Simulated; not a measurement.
# Phonons of LuN (Fm-3m) against volume, part 2 of 2

Does LuN (Fm-3m) expand much on heating, by its phonons?

DFT PBEsol, scalar-relativistic, plane waves, PAW; PAW set soft_1.

So far, highest frequency on the path or at a solved wavevector (cm⁻¹): step 2 (the dispersion) 601.

## (4) Phonons at the other volume, volume ratio 0.97

The phonons are repeated at this volume on the same k and q meshes.

input.yaml reads:

```yaml
crystal:
  lattice:
    - [0.0, 2.3271253134, 2.3271253134]
    - [2.3271253134, 0.0, 2.3271253134]
    - [2.3271253134, 2.3271253134, 0.0]
  atoms:
    - { symbol: Lu, position: [0.0, 0.0, 0.0] }
    - { symbol: "N", position: [0.5, 0.5, 0.5] }
kpoints:
  mp_grid: { grid: [16, 16, 16] }
hamiltonian:
  xc: pbesol
  pseudopotentials: { kind: paw, paw: { folder: soft_1 }, xc_functional: pbe }
scf:
  occupations: { method: methfessel_paxton, width: 0.2 }
output:
  eigenvalues: true
phonons:
  method: dfpt
  qmesh: [4, 4, 4]
  temperatures: { t_max: 1000, t_step: 50 }
  qpath:
    path:
      - [[0.0, 0.0, 0.0], [0.5, 0.0, 0.5], [0.625, 0.25, 0.625]]
      - [[0.375, 0.375, 0.75], [0.0, 0.0, 0.0], [0.5, 0.5, 0.5], [0.5, 0.25, 0.75], [0.5, 0.0, 0.5]]
    npoints: 10
```

Run with:

```sh
$ dft run input.yaml --threads 4 --pin off --max-ram 10240MiB --backend cpu --events-out ev --progress --plain --runs-dir out
```

Numbers of over 12 decimals in the logs are rounded to 6 here.

The log of the run:

```text
[...]
Crystal: 2 atoms, lattice volume = 25.205 Å³
Basis set: ecut = 420 eV, 531 PW (Γ), exchange–correlation on 48×48×48 points (8 copies of the dense FFT grid, shifted against one another)
Bands: 19, of which v1, the nominal top of the filled ones, is band 15 counted from 1 (14 counted from 0)
Symmetry: 48 space group operations
k-points: 145 of 4096
[...]
SCF iter   1: F=—  HF=-14994.523310 eV  |F-HF|=—  |Δ(HF+E_count)|=         —  Δρ=5.14e-2  dr2=5.05e-1  ethr=3.10e-3  ⟨swp⟩=5.6  Hψ=16056  notcnv=0
[...]
SCF iter  12: F=-14994.430102 eV  HF=-14994.430102 eV  |F-HF|=1.82e-12  |Δ(HF+E_count)|=  7.28e-12  S|Δr|=    0.00e0  Δρ=9.24e-8  dr2=1.46e-12  ethr=1.00e-12  ⟨swp⟩=10.2  Hψ=21717  notcnv=0
SCF 1 converged in 12 iterations: F = -14994.430102 eV  dr2 = 1.46e-12
[...]
SCF iter   3: F=-14994.430102 eV  HF=-14994.430102 eV  |F-HF|=1.82e-12  |Δ(HF+E_count)|=  5.46e-12  S|Δr|=    0.00e0  Δρ=1.26e-7  dr2=2.99e-12  ethr=1.00e-12  ⟨swp⟩=7.6  Hψ=13458  notcnv=0
SCF 2 converged in 3 iterations: F = -14994.430102 eV  dr2 = 2.99e-12
[...]
NSCF: frozen V_eff on 145 k-points
[...]
SCF converged after 12 iterations
[...]
Free energy (F): -14994.430102 eV
[...]
Internal energy: -14994.430386 eV  (E = F + TS)
E sigma→0 (E₀):  -14994.430173 eV
Entropy (-TS):   0.000284 eV (0.142 meV/atom)
Fermi energy:    17.826641 eV
[...]
--- Band table (eV; the first three rows and the last of 145) ---
  k-point 0: bands = [... 11 lower, 14.8277, 17.9510, 17.9510, 17.9510, 21.0121, 21.0121, 21.0121, 21.7668]
  k-point 1: bands = [... 11 lower, 14.8279, 17.6132, 17.7663, 17.7663, 21.0719, 21.1401, 21.1401, 22.0645]
  k-point 2: bands = [... 11 lower, 14.8284, 16.8693, 17.3151, 17.3151, 21.1727, 21.4911, 21.4911, 22.8093]
  k-point 144: bands = [... 11 lower, 14.8146, 15.4410, 15.5612, 15.5612, 22.1449, 22.1449, 26.5908, 27.1407]
[...]
ASR residual: 5.844e-5 → 0.000e0 eV/Å²; symmetrization residual: 9.964e-7 eV/Å²
  ASR residual per site (eV/Å²): 5.84e-5 1.53e-5
  Γ frequencies (cm⁻¹): 0.00 0.00 0.00 262.52 262.52 262.52
--- Phonons (arbitrary-q DFPT): 8 irreducible q on the 4×4×4 mesh ---
[...]
interpolated dispersion: 62 rows × 6 modes
[...]
```

Elapsed: 7.2 min, on 4 threads of Arm Neoverse V2, shared host; peak memory 5 GiB; 28 min of CPU time.

This step gave:

| Quantity | Value |
| --- | --- |
| sum-rule residual before enforcement | 5.84e-5 eV/Å² |
| highest frequency on the path or at a solved wavevector | 618.3 cm⁻¹ |
| mean frequency | 304.9 cm⁻¹ |
| Debye temperature (second moment) | 648 K |
| logarithmic mean frequency | 253.4 cm⁻¹ |
| highest optical mode at the zone centre (no LO-TO term) | 262.5 cm⁻¹ |
| lowest optical zone-centre mode | 262.5 cm⁻¹ |
| lowest mode on the q mesh (acoustic modes at Γ apart) | 88 cm⁻¹ |
| zero-point energy per atom | 56.7 meV |
| heat capacity at 300 K | 20.32 J/(mol atoms K) |
| vibrational entropy at 300 K | 22.67 J/(mol atoms K) |
| edges of the widest gap between branches, on path and mesh | 232.6, 262.5 cm⁻¹ |

Frequencies (cm⁻¹) solved at each irreducible wavevector; negative means imaginary. Frequencies by wavevector, by row:

```tsv
q in reciprocal lattice units	star	mode 1	mode 2	mode 3	mode 4	mode 5	mode 6
0 0 0	1	0	0	0	262.5	262.5	262.5
0 0 0.25	8	88	88	161.7	387.5	387.5	578.2
0 0 -0.5	4	114.8	114.8	232.6	452.8	452.8	605.9
0 0.25 0.25	6	100.1	100.1	159.3	344.2	344.2	562.4
0 0.25 -0.5	24	126.9	145.9	199.2	415.2	464.1	545.1
0 0.25 -0.25	12	114.6	139.1	197.9	429.5	454.1	577.9
0 -0.5 -0.5	3	134.5	134.5	190.2	341.7	341.7	502.4
0.25 -0.5 -0.25	6	163.3	167.5	167.5	462.8	462.8	505.8
```

The highest optical mode at the zone centre (no LO-TO term) is 262.5 cm⁻¹, +27.2 cm⁻¹ against the base run.

## (5) Relaxing at another volume, volume ratio 1.03

The volume is scaled by 1.03 and held; symmetry leaves nothing to relax, so this is a single point. The modes can then be followed against volume.

input.yaml, the sections that differ from step 4:

```yaml
crystal:
  lattice:
    - [0.0, 2.3741506157, 2.3741506157]
    - [2.3741506157, 0.0, 2.3741506157]
    - [2.3741506157, 2.3741506157, 0.0]
  atoms:
    - { symbol: Lu, position: [0.0, 0.0, 0.0] }
    - { symbol: "N", position: [0.5, 0.5, 0.5] }
output:
  forces: true
  stress: true
  eigenvalues: true
# kpoints, hamiltonian, scf: as in step 4
# phonons: removed
```

The log of the run:

```text
[...]
Crystal: 2 atoms, lattice volume = 26.764 Å³
Basis set: ecut = 420 eV, 531 PW (Γ), exchange–correlation on 48×48×48 points (8 copies of the dense FFT grid, shifted against one another)
Bands: 19, of which v1, the nominal top of the filled ones, is band 15 counted from 1 (14 counted from 0)
Symmetry: 48 space group operations
[...]
k-points: 145 of 4096
[...]
--- Band table (eV; the first three rows and the last of 145) ---
  k-point 0: bands = [... 11 lower, 13.4784, 16.7205, 16.7205, 16.7205, 19.8180, 19.8180, 19.8180, 20.0519]
  k-point 1: bands = [... 11 lower, 13.4786, 16.3803, 16.5520, 16.5520, 19.8525, 19.9364, 19.9364, 20.3727]
  k-point 2: bands = [... 11 lower, 13.4791, 15.6373, 16.1359, 16.1359, 19.9143, 20.2628, 20.2628, 21.1367]
  k-point 144: bands = [... 11 lower, 13.4695, 14.2390, 14.3994, 14.3994, 20.8518, 20.8518, 24.8467, 25.4927]
[key lines of the parts left out:]
SCF converged after 9 iterations
Free energy (F): -14994.431508 eV
Fermi energy:    16.645474 eV
P = ⅓ Tr σ = -5.1218 GPa (-51.218 kbar)
```

Wall time 1.6 s (4 threads); peak memory 0.37 GiB; 5 s of CPU time.

Numbers from this step:

* pressure: -5.122 GPa
* volume per atom: 13.38 Å³

The run ends at a pressure of -5.12 GPa.

## (6) Phonons at the other volume, volume ratio 1.03

The phonons are repeated at this volume on the same k and q meshes.

input.yaml, as its differences from that of step 5:

```diff
@@ -16,4 +16,11 @@
 output:
-  forces: true
-  stress: true
   eigenvalues: true
+phonons:
+  method: dfpt
+  qmesh: [4, 4, 4]
+  temperatures: { t_max: 1000, t_step: 50 }
+  qpath:
+    path:
+      - [[0.0, 0.0, 0.0], [0.5, 0.0, 0.5], [0.625, 0.25, 0.625]]
+      - [[0.375, 0.375, 0.75], [0.0, 0.0, 0.0], [0.5, 0.5, 0.5], [0.5, 0.25, 0.75], [0.5, 0.0, 0.5]]
+    npoints: 10
```

The log of the run:

```text
[...]
Crystal: 2 atoms, lattice volume = 26.764 Å³
Basis set: ecut = 420 eV, 531 PW (Γ), exchange–correlation on 48×48×48 points (8 copies of the dense FFT grid, shifted against one another)
Bands: 19, of which v1, the nominal top of the filled ones, is band 15 counted from 1 (14 counted from 0)
Symmetry: 48 space group operations
k-points: 145 of 4096
[...]
k-point 144: bands = [... 11 lower, 13.4698, 14.2391, 14.3994, 14.3994, 20.8519, 20.8519, 24.8468, 25.4928]
[...]
ASR residual: 3.695e-5 → 0.000e0 eV/Å²; symmetrization residual: 1.957e-6 eV/Å²
  ASR residual per site (eV/Å²): 1.48e-5 3.69e-5
  Γ frequencies (cm⁻¹): 0.00 0.00 0.00 207.58 207.58 207.58
--- Phonons (arbitrary-q DFPT): 8 irreducible q on the 4×4×4 mesh ---
[...]
interpolated dispersion: 62 rows × 6 modes
[...]
[key lines of the parts left out:]
SCF converged after 12 iterations
Free energy (F): -14994.431508 eV
Fermi energy:    16.645528 eV
```

Elapsed: 7.3 min, on 4 threads; peak memory 5.2 GiB; 28 min of CPU time.

Numbers from this step:

```yaml
sum_rule_residual_before_enforcement: 3.69e-5 eV/Å²
highest_frequency_on_the_path_or_at_a_solved_wavevector: 583.8 cm⁻¹
mean_frequency: 277.3 cm⁻¹
debye_temperature_second_moment: 593 K
logarithmic_mean_frequency: 228.8 cm⁻¹
highest_optical_mode_at_the_zone_centre_no_lo_to_term: 207.6 cm⁻¹
lowest_optical_zone_centre_mode: 207.6 cm⁻¹
lowest_mode_on_the_q_mesh_acoustic_modes_at_gamma_apart: 76.5 cm⁻¹
zero_point_energy_per_atom: 51.56 meV
heat_capacity_at_300_k: 20.96 J/(mol atoms K)
vibrational_entropy_at_300_k: 24.83 J/(mol atoms K)
```

Frequencies (cm⁻¹) solved at each irreducible wavevector; negative means imaginary. Frequencies by wavevector, by row:

```tsv
q in reciprocal lattice units	star	mode 1	mode 2	mode 3	mode 4	mode 5	mode 6
0 0 0	1	0	0	0	207.6	207.6	207.6
0 0 0.25	8	76.5	76.5	152.4	340.7	340.7	546.2
0 0 -0.5	4	99.5	99.5	218.9	406.8	406.8	567.4
0 0.25 0.25	6	93.1	93.1	140.7	298.3	298.3	528.9
0 0.25 -0.5	24	111.9	129.8	182.9	372.3	423	508.3
0 0.25 -0.25	12	97.5	127.3	182.7	388.4	408.7	540.3
0 -0.5 -0.5	3	116.7	116.7	168.6	305	305	467.7
0.25 -0.5 -0.25	6	148.7	150.1	150.1	425.8	425.8	462.8
```

The highest optical mode at the zone centre (no LO-TO term) is 207.6 cm⁻¹, -27.7 cm⁻¹ against the base run.

## (7) Grüneisen parameters

The Grüneisen parameter of a mode is minus the logarithmic change of its frequency with volume, −d ln ω / d ln V; weighted by heat capacity it gives the expansion.

This step gave:

| Property | Result |
| --- | --- |
| bulk modulus | 184.6 GPa |

The phonon branches at the labelled points (cm⁻¹):

```tsv
point	branch 1	branch 2	branch 3	branch 4	branch 5	branch 6
Γ	0	0	0	235	235	235
halfway	97	97	150	321	321	545
X	126	126	180	323	323	485
halfway	127	143	176	350	387	478
U	127	167	170	400	458	484
jump to K	127	167	170	400	458	484
halfway	87	112	168	380	399	562
Γ	0	0	0	235	235	235
halfway	82	82	157	364	364	562
L	107	107	226	429	429	586
halfway	121	135	202	429	437	547
W	156	159	159	444	444	484
halfway	140	143	174	384	414	472
X	126	126	180	323	323	485
```

The same for volume x 0.97:

```tsv
point	branch 1	branch 2	branch 3	branch 4	branch 5	branch 6
Γ	0	0	0	262	262	262
X	134	134	190	342	342	502
U	135	176	177	421	477	504
K	135	176	177	421	477	504
Γ	0	0	0	262	262	262
L	115	115	233	453	453	606
W	163	168	168	463	463	506
X	134	134	190	342	342	502
```

The same for volume x 1.03:

```tsv
point	branch 1	branch 2	branch 3	branch 4	branch 5	branch 6
Γ	0	0	0	208	208	208
X	117	117	169	305	305	468
U	119	157	163	380	440	465
K	119	157	163	380	440	465
Γ	0	0	0	208	208	208
L	100	100	219	407	407	567
W	149	150	150	426	426	463
X	117	117	169	305	305	468
```

The first set of phonon branches as a text plot (rows in cm⁻¹):

```
    605 |                                     **
    580 |                                    *  *****
    554 |      **           *****           *        **
    528 |    **  *         *     *                     **
    502 |         ***                      *
    477 |            ******       **                     *** ****
    451 |   *            ***                           ******
    425 |               *  *****          *    **********  ***
    399 |              * **    **   *        **              **
    374 |  *            *       **          *                 *
    348 |              *         *       *                     *
    322 |    **********           **       *                    *
    296 |   *                        *    *
    271 | **                        *   **
    245 |**                          ****
    219 |                                      *******
    193 |                  *****              *       ***
    167 |       ************    *           **           ********
    142 |    ***      ***   ***  *         *          ****  ****
    116 |   *   ***************** **      *     ********        *
     90 |    ***               ******       ****
     64 |  **                    ****    ***
     39 | **                        **  **
     13 |*                            ***
         Γ           X  U|K            Γ         L        W     X
```

Mode Grueneisen parameter -dln(w)/dln(V), modes matched by rank; at Γ the acoustic branches take the value of a neighbouring point of the path. Mode grüneisen parameters along the path, in :

```tsv
point	branch 1	branch 2	branch 3	branch 4	branch 5	branch 6
Γ	0.42	0.42	2.17	3.91	3.91	3.91
halfway	1.21	1.21	2.07	2.38	2.38	1.02
X	2.38	2.38	2.01	1.89	1.89	1.19
halfway	2.18	1.74	2.00	1.82	1.61	1.23
U	2.11	1.94	1.39	1.70	1.34	1.35
jump to K	2.11	1.94	1.39	1.70	1.34	1.35
halfway	3.11	1.11	1.30	1.87	1.95	1.01
Γ	2.79	0.51	1.27	3.91	3.91	3.91
halfway	2.33	2.33	0.99	2.14	2.14	0.95
L	2.38	2.38	1.01	1.78	1.78	1.09
halfway	2.21	2.03	1.24	1.69	1.58	1.20
W	1.56	1.83	1.83	1.39	1.39	1.48
halfway	1.91	1.67	1.97	1.58	1.62	1.26
X	2.38	2.38	2.01	1.89	1.89	1.19
```

The mode Grüneisen parameters as a text plot (rows in , shown from 0.5 to 3.9 only):

```
   3.84 |*                            **
   3.70 |                               *
   3.55 | *                          *
   3.41 |
   3.27 |                        ***
   3.12 |                       *   *    *
   2.98 |  *                        *   *
   2.84 | *                    *    ****
   2.70 |   *                        *    *
   2.55 |                    **   **
   2.41 |    ***     *      *     **       * ********           *
   2.27 |       *   * *                    **      ****        **
   2.13 |***********   *****     *       ** *        * *       *
   1.98 |         *********     *            *        ***   *****
   1.84 |        *   ****  *   **       **    ******    *********
   1.70 |  *           * *******                   *****   *  *
   1.55 |       *      **   ***     *                 ********
   1.41 |               ****                            *****
   1.27 |   *  *      ******************  *           ***   ****
   1.13 |    **  *****       **** **       *    ******          *
   0.98 |    ****               **      ************
   0.84 |   *                     **
   0.70 |  *                        *
   0.56 |                            ***
         Γ           X  U|K            Γ         L        W     X
```

(dS/dlnV)/C_V. The thermodynamic Grueneisen parameter by temperature:

```tsv
temperature (K)	thermodynamic Grueneisen parameter
50	1.93
100	1.85
150	1.80
200	1.77
250	1.75
300	1.74
350	1.73
400	1.72
450	1.72
500	1.72
550	1.71
600	1.71
650	1.71
700	1.71
750	1.71
800	1.71
850	1.71
900	1.71
950	1.71
1000	1.71
```

Gamma C_V/(B V) at the static volume. The volume expansion by temperature:

```tsv
temperature (K)	volume expansion (1e-6/K)
50	5.66
100	12.9
150	17.8
200	21.1
250	23.4
300	24.9
350	25.9
400	26.6
450	27.2
500	27.5
550	27.9
600	28.1
650	28.3
700	28.4
750	28.5
800	28.6
850	28.7
900	28.8
950	28.8
1000	28.9
```

## (8) What came out

| Quantity | Value |
| --- | --- |
| bulk modulus | 185 GPa |
| thermodynamic Grüneisen parameter at 300 K | 1.739 |
| volume expansion at 300 K, estimated | 24.87 × 10⁻⁶ K⁻¹ |

What this shows: By this estimate the volume grows by 24.9 × 10⁻⁶ per kelvin at 300 K. The highest optical mode at Γ goes from 263 to 208 cm⁻¹ as the cell grows, a Grüneisen parameter of 3.91. Mode parameters on the path run from 0.42 to 3.9, with a median of 1.8. Branches are matched by rank, so values near crossings are rough. The expansion is the Grüneisen estimate at the static volume, with the static bulk modulus. With no gap, or one that is small against the smearing, the frequencies hang on the k mesh and the smearing, most of all near Kohn anomalies. Spin-orbit coupling is left out, which can matter for the heavy elements here. The PAW files were made for PBE and serve the other functionals too. A phonon run warned that its eigensolver left some bands unconverged in a pass.

[Logs are printed without paths, hosts, clocks, repeated set-up lines and the standing remarks that a program may print on its own settings, such as how far it seeks lower states.]

[Hosts, paths, dates, database ids (printed as entryN), source tags and the programs' standing remarks are cut or masked in the printed files.]
